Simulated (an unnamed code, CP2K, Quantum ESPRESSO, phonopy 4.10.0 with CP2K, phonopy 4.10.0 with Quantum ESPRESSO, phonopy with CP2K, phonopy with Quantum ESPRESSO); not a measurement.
**Osmium (P6_3/mmc): what a setting does to phonons from forces**

Wanted: convergence of finite-displacement phonons of Osmium (P6_3/mmc).

Program: Quantum ESPRESSO 7.5. Level of theory: DFT LDA, plane waves, GBRV ultrasoft pseudopotentials (first level). Results are calculated unless marked as measured.

## 1. Starting point

Symmetry: P6_3/mmc, No. 194, hexagonal system. The conventional cell has a = 2.734 Å, b = 2.734 Å, c = 4.320 Å, α = 90.00°, β = 90.00°, γ = 120.00°. Nearest to Os lie 12 Os at 2.68 to 2.73 Å.

## 2. A probe with smearing

A cheap run with smearing and empty bands tells whether the crystal has a gap, which sets the smearing width and the k meshes later on.

This step: DFT LDA, scalar-relativistic, plane waves, PAW; PAW set soft_1 (unnamed code).

File input.yaml:

```yaml
crystal:
  lattice:
    - [2.7341, 0.0, 0.0]
    - [-1.36705, 2.36780006, 0.0]
    - [0.0, 0.0, 4.3197]
  atoms:
    - { symbol: Os, position: [0.33333333, 0.66666667, 0.25] }
    - { symbol: Os, position: [0.66666667, 0.33333333, 0.75] }
kpoints:
  mp_grid: { grid: [9, 9, 4] }
hamiltonian:
  xc: lda
  pseudopotentials: { kind: paw, paw: { folder: soft_1 }, xc_functional: pbe }
scf:
  occupations: { method: gaussian, width: 0.1 }
output:
  forces: true
  stress: true
  eigenvalues: true
```

On the command line:

```bash
dft run input.yaml --threads 4 --pin off --max-ram 9216MiB --backend cpu --events-out ev --progress --plain --runs-dir out
```

Numbers of over 12 decimals in the logs are rounded to 6 here.

Log:

```text
Engine: dft, aarch64-unknown-linux-gnu
Pseudopotentials: kind: paw
Pseudopotential: Os, paw, valence charge 16, recommended cutoff 420 eV (normal), soft_1/Os.paw
Functional definition: SPW92
  exchange = slater_x
  correlation = pw_c
Crystal: 2 atoms, lattice volume = 27.965 Å³
Basis set: ecut = 420 eV, 537 PW (Γ)
Bands: 20, of which v1, the nominal top of the filled ones, is band 16 counted from 1 (15 counted from 0)
Symmetry: 24 space group operations
Space group: P63/mmc (ITA 194), of the structure as read, at distance tolerance 3.0e-5 Å
k-points: 36 of 324
Non-local potential: Os, projectors of the file, l = 0: 3, l = 1: 2, l = 2: 2, l = 3: 1
PAW form: soft (Blöchl's): semilocal exchange-correlation on the pseudo side does not see the compensation charge
PAW frozen core: Os, regenerated for the run's functional, and the local potential with it (the file was generated under x = pbe(κ = 0.804, μ = 0.219515), c = pbe(β = 0.066725))
[...]
E_ewald      = -4418.580280
  E_core_change = 0.725646  (= ΣΔE_core)
  E_smearing   = -0.002373  (= −TS)
  E_closure    = -0.000000  (closes the sum)
  Σ components = -22239.073742   (vs F -22239.073742, Δ=0.00e0)
--- Forces (eV/Å), atoms counted from 1 ---
  atom   1  Os    -0.00000000    -0.00000000    -0.00000000
  atom   2  Os    -0.00000000     0.00000000     0.00000000
  max |Σ_I F_I| component: 9.25e-17 eV/Å
--- Stress (GPa, compression-positive) ---
       -8.321883       0.000000      -0.000000
        0.000000      -8.321883       0.000000
       -0.000000       0.000000      -9.633509
  P = ⅓ Tr σ = -8.7591 GPa (-87.591 kbar)
--- Band table (eV; the first three rows and the last of 36) ---
  k-point 0: bands = [... 12 lower, 22.8350, 23.4204, 23.4204, 24.0770, 24.0770, 25.7483, 27.3375, 27.3375]
  k-point 1: bands = [... 12 lower, 22.4368, 22.9885, 22.9885, 23.7906, 25.0288, 25.0288, 27.3335, 27.3335]
  k-point 2: bands = [... 12 lower, 22.3857, 22.3857, 22.3857, 22.3857, 26.5457, 26.5457, 26.5457, 26.5457]
  k-point 35: bands = [... 12 lower, 22.2387, 22.2387, 24.2736, 24.2736, 27.2740, 27.2740, 34.0342, 34.0342]
[key lines of the parts left out:]
SCF converged after 6 iterations
Free energy (F): -22239.073742 eV
Fermi energy:    25.799703 eV
```

Elapsed: 0.47 s, on 4 threads of Arm Neoverse V1, shared host; peak memory 0.27 GiB.

Numbers from this step:

```yaml
pressure: -8.759 GPa
volume_per_atom: 13.98 Å³
gap_on_the_k_mesh: 0 eV
```

No gap opens on this mesh, so smearing is kept; the start stands at -8.8 GPa.

## 3. Relaxing the cell, Quantum ESPRESSO LDA

A level has its own equilibrium cell, which is sought here; levels that aren't relaxed below take the first one's cell. Plane waves with GBRV ultrasoft potentials: the basis doesn't move with the atoms and converges with the cutoff.

This step: DFT LDA, plane waves, GBRV ultrasoft pseudopotentials (Quantum ESPRESSO 7.5).

File relax.py:

```python
import os
import numpy as np
from ase.io import read, write
from ase.calculators.espresso import Espresso, EspressoProfile
from ase.constraints import FixSymmetry
from ase.optimize import BFGS
from ase.filters import FrechetCellFilter

def calculator(label):
    return Espresso(profile=EspressoProfile(command='mpirun -n 4 pw.x -nk 4', pseudo_dir=os.path.abspath('pseudo')), directory=label,
                    pseudopotentials={'Os': 'Os.upf'}, kpts=(18, 18, 10),
                    input_data=dict(ecutwfc=54.0, ecutrho=324.0, occupations='smearing', smearing='fd', degauss=0.00735, conv_thr=1e-10,
                                    mixing_beta=0.7, electron_maxstep=200, tprnfor=True, tstress=True))

atoms = read('POSCAR')
atoms.set_constraint(FixSymmetry(atoms, symprec=1e-3))
atoms.calc = calculator('relax')
opt = BFGS(FrechetCellFilter(atoms), trajectory='relax.traj')
if not opt.run(fmax=0.002, steps=80):
    raise RuntimeError('relaxation not converged')
print('cell', atoms.cell.cellpar().round(4), 'volume per atom', round(atoms.get_volume() / len(atoms), 4))
```

File POSCAR:

```
Os
 1.0000000000000000
     2.7341000000000002    0.0000000000000000    0.0000000000000000
    -1.3670500000000001    2.3678000600000000    0.0000000000000000
     0.0000000000000000    0.0000000000000000    4.3197000000000001
 Os 
   2
Direct
  0.3333333300000000  0.6666666700000000  0.2500000000000000
  0.6666666700000000  0.3333333300000000  0.7499999999999999
```

On the command line:

```bash
python relax.py
```

Log:

```text
[clock times left out]
Step          Energy          fmax
BFGS:    0    -5409.181902        0.791481
BFGS:    1    -5409.196210        0.159496
BFGS:    2    -5409.196651        0.017244
BFGS:    3    -5409.196658        0.008327
BFGS:    4    -5409.196659        0.001107
cell [  2.7155   2.7155   4.2909  90.      90.     120.    ] volume per atom 13.7007
```

Step by step:

```
step  energy less that of the first step (eV)  volume (Å³)
   1                                   0.0000        27.96
   2                                  -0.0143        27.51
   3                                  -0.0147        27.40
   4                                  -0.0148        27.40
   5                                  -0.0148        27.40
```

```
conventional cell, symmetrised  before  after  change
                         a (Å)   2.734  2.715  -0.7 %
                         b (Å)   2.734  2.715  -0.7 %
                         c (Å)   4.320  4.291  -0.7 %
              volume (Å³/atom)   13.98  13.70  -2.0 %
```

The relaxed structure:

```
CELL_PARAMETERS angstrom
2.71546 0.00000 0.00000
-1.35773 2.35166 0.00000
0.00000 0.00000 4.29095
ATOMIC_POSITIONS crystal
Os 0.33333 0.66667 0.25000
Os 0.66667 0.33333 0.75000
```

Numbers from this step:

```
volume per atom : 13.70 Å³
```

The cutoff is raised for this step, since the stress converges more slowly than the forces and a low one would shrink the cell.

## 4. Displaced cells, Quantum ESPRESSO LDA (own cell)

At the zone centre all cells move alike, so single atoms of the unit cell are moved, by 0.02 Å along the few directions that symmetry leaves unlike. A plane-wave run of another program serves as the yardstick of the series.

File forces.py:

```python
import os
import numpy as np
from ase.io import read, write
from ase.calculators.espresso import Espresso, EspressoProfile
from glob import glob

def calculator(label):
    return Espresso(profile=EspressoProfile(command='mpirun -n 4 pw.x -nk 4', pseudo_dir=os.path.abspath('pseudo')), directory=label,
                    pseudopotentials={'Os': 'Os.upf'}, kpts=(18, 18, 10),
                    input_data=dict(ecutwfc=40.0, ecutrho=240.0, occupations='smearing', smearing='fd', degauss=0.00735, conv_thr=1e-10,
                                    mixing_beta=0.7, electron_maxstep=200, tprnfor=True, tstress=False))

forces = []
for name in sorted(glob('POSCAR-*')):
    atoms = read(name, format='vasp')
    atoms.calc = calculator(name.replace('POSCAR', 'disp'))
    forces.append(atoms.get_forces())
    print(name, 'energy', round(atoms.get_potential_energy(), 6), 'eV  largest force', round(float(abs(forces[-1]).max()), 5), 'eV/A', flush=True)
np.save('forces.npy', np.array(forces))
```

File POSCAR:

```
Os
 1.0000000000000000
     2.7154645845978247    0.0000000000000000    0.0000000000000000
    -1.3577322922989128    2.3516613133386746    0.0000000000000000
     0.0000000000000000    0.0000000000000000    4.2909452999999989
 Os 
   2
Direct
  0.3333333333333333  0.6666666666666666  0.2500000000000000
  0.6666666666666665  0.3333333333333333  0.7500000000000000
```

File displace.py:

```python
import phonopy
from phonopy.interface.calculator import read_crystal_structure, write_supercells_with_displacements

cell, info = read_crystal_structure('POSCAR', interface_mode='vasp')
ph = phonopy.Phonopy(cell, supercell_matrix=[1, 1, 1], primitive_matrix='P')
ph.generate_displacements(distance=0.02)
write_supercells_with_displacements('vasp', ph.supercell, ph.supercells_with_displacements)
ph.save('phonopy_disp.yaml')
print(len(ph.supercells_with_displacements), 'displaced supercells of', len(ph.supercell), 'atoms')
```

On the command line:

```bash
python displace.py
python forces.py
```

Log:

```text
POSCAR-001 energy -5409.169326 eV  largest force 0.30672 eV/A
```

The largest force component is 0.31 eV/Å. The forces are taken at 40 Ry, well under the cutoff of the relaxation, so they carry a larger basis error.

## 5. From forces to phonons, Quantum ESPRESSO LDA (own cell)

Forces over shifts give the constants, symmetry fills in the rest, and the drift of the forces is removed so that the acoustic modes vanish at Γ.

File phonons.py:

```python
import numpy as np
import phonopy

ph = phonopy.load('phonopy_disp.yaml', produce_fc=False, is_nac=False)
f = np.load('forces.npy')
ph.forces = f - f.mean(axis=1, keepdims=True)
ph.produce_force_constants()
ph.symmetrize_force_constants()
ph.run_qpoints([[0, 0, 0]])
print('THz', np.round(ph.qpoints.frequencies[0], 3))
ph.set_irreps([0, 0, 0], degeneracy_tolerance=0.05)
ph.show_irreps()
```

On the command line:

```bash
python phonons.py
```

Log:

```text
THz [-0.     0.     0.     5.141  5.141  6.829]

-------------------------------
  Irreducible representations
-------------------------------
q-point: [0. 0. 0.]
Point group: 6/mmm
Point group at q-point: 6/mmm

Original rotation matrices:

     1         2         3         4         5         6
 --------  --------  --------  --------  --------  --------
  1  0  0  -1  0  0   1 -1  0  -1  1  0   0 -1  0   0  1  0
  0  1  0   0 -1  0   1  0  0  -1  0  0   1 -1  0  -1  1  0
  0  0  1   0  0 -1   0  0  1   0  0 -1   0  0  1   0  0 -1

     7         8         9        10        11        12
 --------  --------  --------  --------  --------  --------
 -1  0  0   1  0  0  -1  1  0   1 -1  0   0  1  0   0 -1  0
  0 -1  0   0  1  0  -1  0  0   1  0  0  -1  1  0   1 -1  0
  0  0  1   0  0 -1   0  0  1   0  0 -1   0  0  1   0  0 -1

    13        14        15        16        17        18
 --------  --------  --------  --------  --------  --------
  0 -1  0   0  1  0  -1  0  0   1  0  0  -1  1  0   1 -1  0
 -1  0  0   1  0  0  -1  1  0   1 -1  0   0  1  0   0 -1  0
  0  0 -1   0  0  1   0  0 -1   0  0  1   0  0 -1   0  0  1

    19        20        21        22        23        24
 --------  --------  --------  --------  --------  --------
  0  1  0   0 -1  0   1  0  0  -1  0  0   1 -1  0  -1  1  0
  1  0  0  -1  0  0   1 -1  0  -1  1  0   0 -1  0   0  1  0
  0  0 -1   0  0  1   0  0 -1   0  0  1   0  0 -1   0  0  1

Transformation matrix:

 1.000  0.000  0.000
 0.000  1.000  0.000
 0.000  0.000  1.000

Rotation matrices after transformation matrix:

     E         i        C6        S3        C3        S6
 --------  --------  --------  --------  --------  --------
  1  0  0  -1  0  0   1 -1  0  -1  1  0   0 -1  0   0  1  0
  0  1  0   0 -1  0   1  0  0  -1  0  0   1 -1  0  -1  1  0
  0  0  1   0  0 -1   0  0  1   0  0 -1   0  0  1   0  0 -1

    C2        sgh       C3        S6        C6        S3
 --------  --------  --------  --------  --------  --------
 -1  0  0   1  0  0  -1  1  0   1 -1  0   0  1  0   0 -1  0
  0 -1  0   0  1  0  -1  0  0   1  0  0  -1  1  0   1 -1  0
  0  0  1   0  0 -1   0  0  1   0  0 -1   0  0  1   0  0 -1

   C2''       sgv       C2'       sgd      C2''       sgv
 --------  --------  --------  --------  --------  --------
  0 -1  0   0  1  0  -1  0  0   1  0  0  -1  1  0   1 -1  0
 -1  0  0   1  0  0  -1  1  0   1 -1  0   0  1  0   0 -1  0
  0  0 -1   0  0  1   0  0 -1   0  0  1   0  0 -1   0  0  1

    C2'       sgd      C2''       sgv       C2'       sgd
 --------  --------  --------  --------  --------  --------
  0  1  0   0 -1  0   1  0  0  -1  0  0   1 -1  0  -1  1  0
  1  0  0  -1  0  0   1 -1  0  -1  1  0   0 -1  0   0  1  0
  0  0 -1   0  0  1   0  0 -1   0  0  1   0  0 -1   0  0  1

Character table:

  1 (  -0.000): Not found. Try adjusting tolerance value in IRREPS.
    ( 3,   0.0) ( 3, 180.0) ( 2,   0.0) ( 2, 180.0) ( 0,   0.0) ( 0,   0.0)
    ( 1, 180.0) ( 1,   0.0) ( 0,   0.0) ( 0,   0.0) ( 2,   0.0) ( 2, 180.0)
    ( 1, 180.0) ( 1,   0.0) ( 1, 180.0) ( 1,   0.0) ( 1, 180.0) ( 1,   0.0)
    ( 1, 180.0) ( 1,   0.0) ( 1, 180.0) ( 1,   0.0) ( 1, 180.0) ( 1,   0.0)

  4 (   5.141): E2g
    ( 2,   0.0) ( 2,   0.0) ( 1, 180.0) ( 1, 180.0) ( 1, 180.0) ( 1, 180.0)
    ( 2,   0.0) ( 2,   0.0) ( 1, 180.0) ( 1, 180.0) ( 1, 180.0) ( 1, 180.0)
    ( 0,   0.0) ( 0,   0.0) ( 0,   0.0) ( 0,   0.0) ( 0,   0.0) ( 0,   0.0)
    ( 0,   0.0) ( 0,   0.0) ( 0,   0.0) ( 0,   0.0) ( 0,   0.0) ( 0,   0.0)

  6 (   6.829): B1g
    ( 1,   0.0) ( 1,   0.0) ( 1, 180.0) ( 1, 180.0) ( 1,   0.0) ( 1,   0.0)
    ( 1, 180.0) ( 1, 180.0) ( 1,   0.0) ( 1,   0.0) ( 1, 180.0) ( 1, 180.0)
    ( 1, 180.0) ( 1, 180.0) ( 1,   0.0) ( 1,   0.0) ( 1, 180.0) ( 1, 180.0)
    ( 1,   0.0) ( 1,   0.0) ( 1, 180.0) ( 1, 180.0) ( 1,   0.0) ( 1,   0.0)
```

Numbers from this step:

```yaml
highest_optical_zone_centre_mode_no_lo_to_term: 227.8 cm⁻¹
lowest_optical_zone_centre_mode: 171.5 cm⁻¹
```

No LO-TO term; unit eigenvectors of the mass-weighted matrix. Modes at Γ:

```
mode  frequency (cm⁻¹)
   1               0.0
   2               0.0
   3               0.0
   4             171.5
   5             171.5
   6             227.8
```

Displacements in mode 5 (171.5 cm⁻¹), the largest set to 1:
```
Os1  0.00  1.00  0.00
Os2  0.00 -1.00  0.00
```

Displacements in mode 6 (227.8 cm⁻¹), the largest set to 1:
```
Os1  0.00  0.00 -1.00
Os2  0.00  0.00  1.00
```

The lowest optical mode at Γ lies at 171 cm⁻¹.

## 6. Displaced cells, shift 0.02 Å

A small shift can drown in the noise of the forces and a large one picks up anharmonic terms, so the shift is scanned. Gaussian orbitals (DZVP-MOLOPT-SR-GTH) carry the states and a plane-wave grid the density; both limit the forces.

This step: DFT LDA, Gaussian and plane waves, DZVP-MOLOPT-SR-GTH basis, GTH pseudopotentials (CP2K 2026.2).

File forces.py:

```python
import os
import numpy as np
from ase.io import read, write
from ase.units import Rydberg
from ase.calculators.cp2k import CP2K
from glob import glob

INP = '''&FORCE_EVAL
 &DFT
  &XC
   &XC_FUNCTIONAL PADE
   &END
  &END
  &MGRID
   REL_CUTOFF 60
  &END
  &QS
   EPS_DEFAULT 1E-12
  &END
  &KPOINTS
   SCHEME MONKHORST-PACK 18 18 10
   GAMMA_CENTERED T
  &END
  &SCF
   EPS_SCF 2E-8
   SCF_GUESS ATOMIC
   ADDED_MOS 8
   &DIAGONALIZATION
   &END
   &MIXING
    METHOD BROYDEN_MIXING
    ALPHA 0.2
    NBUFFER 10
   &END
   &SMEAR
    METHOD FERMI_DIRAC
    ELECTRONIC_TEMPERATURE 1160
   &END
  &END
 &END
&END'''

def calculator(label):
    return CP2K(command='mpirun -n 4 cp2k.psmp -s', label=label, xc=None, basis_set='DZVP-MOLOPT-SR-GTH', basis_set_file='BASIS_MOLOPT',
                potential_file='GTH_POTENTIALS', pseudo_potential='GTH-PADE', cutoff=800 * Rydberg, max_scf=200,
                stress_tensor=False, print_level='MEDIUM', inp=INP)

forces = []
for name in sorted(glob('POSCAR-*')):
    atoms = read(name, format='vasp')
    atoms.calc = calculator(name.replace('POSCAR', 'disp'))
    forces.append(atoms.get_forces())
    print(name, 'energy', round(atoms.get_potential_energy(), 6), 'eV  largest force', round(float(abs(forces[-1]).max()), 5), 'eV/A', flush=True)
    atoms.calc.close()
np.save('forces.npy', np.array(forces))
```

POSCAR is that of step 4.

displace.py is that of step 4.

On the command line:

```bash
python displace.py
python forces.py
```

Log:

```text
POSCAR-001 energy -4998.029865 eV  largest force 0.32241 eV/A
```

The largest force component is 0.32 eV/Å.

## 7. From forces to phonons, shift 0.02 Å

phonons.py is that of step 5.

On the command line:

```bash
python phonons.py
```

Log:

```text
THz [-0.     0.     0.     5.222  5.222  7.001]

-------------------------------
  Irreducible representations
-------------------------------
q-point: [0. 0. 0.]
Point group: 6/mmm
Point group at q-point: 6/mmm

Original rotation matrices:

     1         2         3         4         5         6
 --------  --------  --------  --------  --------  --------
  1  0  0  -1  0  0   1 -1  0  -1  1  0   0 -1  0   0  1  0
  0  1  0   0 -1  0   1  0  0  -1  0  0   1 -1  0  -1  1  0
  0  0  1   0  0 -1   0  0  1   0  0 -1   0  0  1   0  0 -1

     7         8         9        10        11        12
 --------  --------  --------  --------  --------  --------
[...]
13        14        15        16        17        18
 --------  --------  --------  --------  --------  --------
[...]
19        20        21        22        23        24
[...]
Transformation matrix:

 1.000  0.000  0.000
 0.000  1.000  0.000
 0.000  0.000  1.000

Rotation matrices after transformation matrix:

     E         i        C6        S3        C3        S6
[...]
C2        sgh       C3        S6        C6        S3
[...]
C2''       sgv       C2'       sgd      C2''       sgv
 --------  --------  --------  --------  --------  --------
[...]
C2'       sgd      C2''       sgv       C2'       sgd
 --------  --------  --------  --------  --------  --------
[...]
1  0  0  -1  0  0   1 -1  0  -1  1  0   0 -1  0   0  1  0
  0  0 -1   0  0  1   0  0 -1   0  0  1   0  0 -1   0  0  1

Character table:

  1 (  -0.000): Not found. Try adjusting tolerance value in IRREPS.
    ( 3,   0.0) ( 3, 180.0) ( 2,   0.0) ( 2, 180.0) ( 0,   0.0) ( 0,   0.0)
    ( 1, 180.0) ( 1,   0.0) ( 0,   0.0) ( 0,   0.0) ( 2,   0.0) ( 2, 180.0)
    ( 1, 180.0) ( 1,   0.0) ( 1, 180.0) ( 1,   0.0) ( 1, 180.0) ( 1,   0.0)
[...]
4 (   5.222): E2g
[...]
6 (   7.001): B1g
[...]
( 1, 180.0) ( 1, 180.0) ( 1,   0.0) ( 1,   0.0) ( 1, 180.0) ( 1, 180.0)
    ( 1,   0.0) ( 1,   0.0) ( 1, 180.0) ( 1, 180.0) ( 1,   0.0) ( 1,   0.0)
```

The highest optical mode goes from 228 cm⁻¹ in the first run to 234 cm⁻¹ in the same cell.

## 8. Side by side: Quantum ESPRESSO LDA GBRV ultrasoft 40 (own cell) and CP2K LDA DZVP-MOLOPT-SR-GTH 800, shift 0.02 A

Modes are matched by rank at each shared wavevector, so modes of unlike symmetry can be paired where their order differs.

Worked out from the results:

```
root-mean-square difference : 3.98 cm⁻¹
largest difference          : 5.75 cm⁻¹
```

Mode numbers are those of the first run; the acoustic modes at Γ are left out. Frequencies side by side, by row:

```
q (reciprocal lattice)  mode  Quantum ESPRESSO LDA GBRV ultrasoft 40 (own cell) (cm⁻¹)  CP2K LDA DZVP-MOLOPT-SR-GTH 800, shift 0.02 A (cm⁻¹)
                 0 0 0     4                                                     171.5                                                 174.2
                 0 0 0     5                                                     171.5                                                 174.2
                 0 0 0     6                                                     227.8                                                 233.5
```

The largest difference on the solved modes is 5.8 cm⁻¹, 2.5 % of the first level's highest frequency, between 228 and 234 cm⁻¹ as paired by rank.

## 9. Displaced cells, shift 0.001 Å

forces.py is that of step 6.

POSCAR is that of step 6.

displace.py: that of step 6 with these lines changed.

```diff
@@ -5,3 +5,3 @@
 ph = phonopy.Phonopy(cell, supercell_matrix=[1, 1, 1], primitive_matrix='P')
-ph.generate_displacements(distance=0.02)
+ph.generate_displacements(distance=0.001)
 write_supercells_with_displacements('vasp', ph.supercell, ph.supercells_with_displacements)
```

On the command line:

```bash
python displace.py
python forces.py
```

Log:

```text
POSCAR-001 energy -4998.033187 eV  largest force 0.01611 eV/A
```

The largest force component is 0.016 eV/Å.

[end of part 1 of 3]

[Host names and launcher messages were left out of these logs when they were recorded.]

[Logs are printed without paths, hosts, clocks, repeated set-up lines and the standing remarks that a program may print on its own settings, such as how far it seeks lower states.]

[Hosts, paths, dates, database ids (printed as entryN), source tags and the programs' standing remarks are cut or masked in the printed files.]
